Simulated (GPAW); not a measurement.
# Calculated records

## A 7-layer slab of Ru(0001): simulated STM images

The cell holds 7 atoms: 7 Ru. Its edges and angles: a = 2.700 Å, b = 2.700 Å, c = 28.830 Å, α = 90.0°, β = 90.0°, γ = 60.0°. Vacuum lies along c.

```xyz
7
Lattice="2.7000 0.0000 0.0000 1.3500 2.3383 0.0000 0.0000 0.0000 28.8304" Properties=species:S:1:pos:R:3
Ru    0.0000    0.0000    8.0000
Ru    2.7000    1.5589   10.1384
Ru    0.0000    0.0000   12.2768
Ru    2.7000    1.5589   14.4416
Ru    0.0000    0.0000   16.6041
Ru    2.7000    1.5589   18.7597
Ru    0.0000    0.0000   20.8361
```

* method: GPAW, PAW setups; slab in vacuum (and 1 further level or step)
* program: GPAW 26.7.0
* settings of one run: mode pw, cutoff 400 eV, PBE, k mesh (13, 13), fermi-dirac smearing, smearing width 0.1 eV, nbands 160, dipole on, probe 5.8 Å, height 3 Å, STM (-1, 1) V
* cost: 3 runs, 78 min in all on 1 thread of Arm Neoverse V1, shared host (the runs of this entry)
* notes: The images are of Tersoff-Hamann type: an s-wave tip, no tip-sample forces, heights closer than in a microscope. The in-plane lattice was kept as typed, which isn’t the functional’s own and leaves some strain; spin-orbit coupling and temperature are left out.
* work function, upper and lower face: 5.007 and 5.057 eV
* dipole along the normal: 0.00181 e Å
* corrugation at -1 V: 0.0215 Å
* corrugation at 1 V: 0.0987 Å

The corrugation at constant current is largest at 1 V, where the tip height varies by 0.099 Å over the cell. Negative sample bias images filled states, positive bias empty ones. The measured value for polycrystalline Ru, which weights the faces of low work function, is 4.7 eV (as compiled in "Anisotropic work function of elemental crystals", 2019, arxiv:1902.07811); the relaxed upper face lies 0.31 eV over it with PBE. Measured work functions scatter by a tenth of an eV or more between methods.

[Logs are printed without paths, hosts, clocks, repeated set-up lines and the standing remarks that a program may print on its own settings, such as how far it seeks lower states.]

[Hosts, paths, dates, database ids (printed as entryN), source tags and the programs' standing remarks are cut or masked in the printed files.]
